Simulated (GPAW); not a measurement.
# Basis-set limit of the G₀W₀ gap of SrCl₂ from two screening cutoffs

Strontium chloride in the fluorite structure is a wide-gap host for luminescent ions, and its gap largely sets the photon energy near which the host itself begins to absorb. A G₀W₀ calculation of that gap converges slowly with the basis, so one would like to reach the limit from two affordable runs. The question is where the $E^{-3/2}$ law puts that limit, and whether it agrees with the program's own extrapolation from three closely spaced cutoffs. The first attempt below contains an error in the treatment of the valence edge, which is found and corrected further on.

## Why the error falls as $E_c^{-3/2}$

High empty states are nearly free-electron-like. In a cell of volume $V$ their number per spin up to energy $E$ is

$$N=\frac{V}{6\pi^2}\left(\frac{2mE}{\hbar^2}\right)^{3/2}.$$

The slowly converging part of the self-energy is the Coulomb hole, the energy an electron gains from the charge it pushes aside. It contains the screened part of the interaction, $W-v=v\chi v$. Each factor $v$ falls as $1/G^2$. At large $G$ the response $\chi$ also falls as $1/G^2$, because an excitation then costs about $\hbar^2G^2/2m$. The terms missing beyond a cutoff $G_c$ therefore add up to

$$\int_{G_c}^{\infty}\frac{G^2\,dG}{G^6}=\frac{1}{3G_c^3}\propto E_c^{-3/2},$$

and every level or gap follows

$$E(E_c)=E_\infty+b\,E_c^{-3/2}.$$

The error follows $1/N$ only if bands and cutoff rise together; raising one alone leads to a false plateau. The missing terms are negative, so levels sink as the basis grows. They sink further where a state samples a higher electron density, and the drift cancels only in part in the gap.

| quantity | symbol | value | unit | origin |
| --- | --- | --- | --- | --- |
| origin of the cell | $\text{cell}$ | measured (diffraction) | – | structure |
| k-point mesh of the calculation | $\mathbf{k}$ | 4×4×4 | – | setting of the run |
| band edges on the mesh: valence top, conduction bottom (fractional k); the true edges may lie off the mesh | $\mathbf{k}_v, \mathbf{k}_c$ | (0.5, 0.5, 0), (0, 0, 0) | – | computed [1] |
| Kohn-Sham gap on the mesh | $E_g^{KS}$ | 4.883 | eV | computed [1] |
| bands, run 1 | $N_1$ | 46 | – | setting of the run |
| screening cutoff, run 1 | $E^\chi_1$ | 39.0 | eV | setting of the run |
| quasiparticle gap on the mesh, run 1 | $E_{g,1}$ | 7.087 | eV | computed [1] |
| shift of the valence top, run 1 | $\Delta_{v,1}$ | −0.845 | eV | computed [1] |
| bands, run 2 | $N_2$ | 132 | – | setting of the run |
| screening cutoff, run 2 | $E^\chi_2$ | 78.0 | eV | setting of the run |
| quasiparticle gap on the mesh, run 2 | $E_{g,2}$ | 7.189 | eV | computed [1] |
| shift of the valence top, run 2 | $\Delta_{v,2}$ | −1.218 | eV | computed [1] |
| screening cutoff, run 3 | $E^\chi_3$ | 130 | eV | setting of the run |

[1] Computed: GPAW 26.7.0, G0W0 on LDA, plane waves, PAW.

The structure goes back to an entry of the Crystallography Open Database. The gap is indirect on this mesh. From run 1 to run 2 the cutoff doubles and the number of bands grows by a factor of about 2.9, close to the $2^{3/2}\approx2.8$ that the law asks for.

## The gap

The variable of the law changes between the runs by

$$\delta x=39.0^{-3/2}-78.0^{-3/2}=0.002654\ \text{eV}^{-3/2}.$$

The coefficient for the gap is

$$b=\frac{E_{g,1}-E_{g,2}}{\delta x}=\frac{7.087-7.189}{0.002654}=-38.4\ \text{eV}^{5/2},$$

and the limit is

$$E_{g,\infty}=E_{g,2}-b\,(E^\chi_2)^{-3/2}=7.189+38.4\times78.0^{-3/2}=7.245\ \text{eV}.$$

The predicted change from run 2 is small:

$$\delta=7.245-7.189=0.056\ \text{eV}.$$

## The valence edge

With so little left to gain in the gap, the larger run appears converged, and its valence shift can be taken as the limit:

$$\Delta_{v,\infty}=\Delta_{v,2}=-1.22\ \text{eV}.$$

A look at the smaller run raises the alarm. Between the two runs the valence edge fell by 0.373 eV. Under the law, the part still missing after a doubling of the cutoff is $1/(2^{3/2}-1)$, or about 0.55, of the change just seen. Some 0.2 eV must remain.

The fault was to judge one level by the calm of a difference. The error falls only as the inverse of the basis size, and the valence edge needs its own extrapolation:

$$b_v=\frac{\Delta_{v,1}-\Delta_{v,2}}{\delta x}=\frac{-0.845+1.218}{0.002654}=141\ \text{eV}^{5/2},$$

$$\Delta_{v,\infty}=-1.218-141\times78.0^{-3/2}=-1.42\ \text{eV}.$$

The share of this drift that is left in the gap is

$$\left|\frac{b}{b_v}\right|=\frac{38.4}{141}=0.27.$$

The conduction edge sinks too and hides the rest. The gap limit did not use the faulty value and stands as worked.

## Against the program's extrapolation

| quantity | model | reference value | unit | model less reference |
| --- | --- | --- | --- | --- |
| gap, against the program's extrapolated value | 7.245 | 7.523 (a) | eV | −0.28 |
| change from run 2 | 0.056 | 0.33 (a) | eV | −0.274 |

(a) Full calculation, as in [1].

The two limits disagree. The two-run value lies 0.28 eV below the program's, and the predicted change from run 2 is too small by a factor of about six. The reference is itself a computed extrapolation, resting on the same law but fitted near a cutoff of 130 eV.

Mesh, structure and starting potentials are common to both and do not explain the miss. Nor is a poorer cancellation between the edges enough by itself: with the conduction edge held still, the fitted valence drift would open the gap by only 0.20 eV beyond run 2, against the 0.33 eV of the reference. The full calculation shows that the valence edge sinks by about 0.5 eV beyond run 2, more than twice the fitted drift, while the conduction edge sinks only slightly more than its own line predicts.

Why the valence drift is steeper than the two runs suggest can be argued from length scales. A plane wave of 39 eV has a wavelength of roughly 2 Å, comparable with the size of a chloride ion. The smaller run hardly resolves the chlorine 3p density on which the valence top sits, so it lies short of the asymptotic range. A slope taken from it can come out too small, which gives the miss its sign.

The two-run limit is too low even without the program's extrapolation: at 130 eV the computed gap already lies about 0.1 eV above it. The rest of the difference is what the program's extrapolation adds beyond that cutoff.

## What limits the accuracy

The weak input is the gap of the smaller run. Since the cutoffs differ by a factor of two,

$$E_{g,\infty}=E_{g,2}+\frac{E_{g,2}-E_{g,1}}{2^{3/2}-1}\approx E_{g,2}+0.55\,(E_{g,2}-E_{g,1}).$$

Lowering $E_{g,1}$ by 0.1 eV raises the limit by about 0.05 eV. To meet the reference through this input alone, the smaller run would have to give a gap about half an electronvolt lower, which is a large departure from the asymptotic line.

The better pair for SrCl₂ would be 78 eV and twice that cutoff, with the bands again raised by a factor of about 2.8. This keeps the same favourable leverage and takes the slope where the law is better obeyed. With the present pair, the limit is uncertain by a few tenths of an electronvolt, and it belongs to these potentials and this mesh; the true band edges may lie between the mesh points.

Wall times in the study that this comes from, which may hold more runs than are used here (GPAW, LDA, SrCl2, 3 atoms, cutoff 450 eV), all on 4 MPI ranks of Arm Neoverse V1, shared host:

| run | k-mesh | bands | screening cutoff | frequencies | wall time |
| --- | --- | --- | --- | --- | --- |
| SCF | 6×6×6 | – | – | – | 6.1 s |
| states at fixed density | 4×4×4 | 295 | – | – | 18 s |
| G0W0 | 4×4×4 | 46 | 39 eV | plasmon pole | 13 s |
| G0W0 | 4×4×4 | 132 | 78 eV | plasmon pole | 36 s |
| G0W0 | 4×4×4 | – | 130 eV | plasmon pole | 4.2 min |

Each time is that of one step. Some steps read the files of earlier runs, which need not all be listed here.
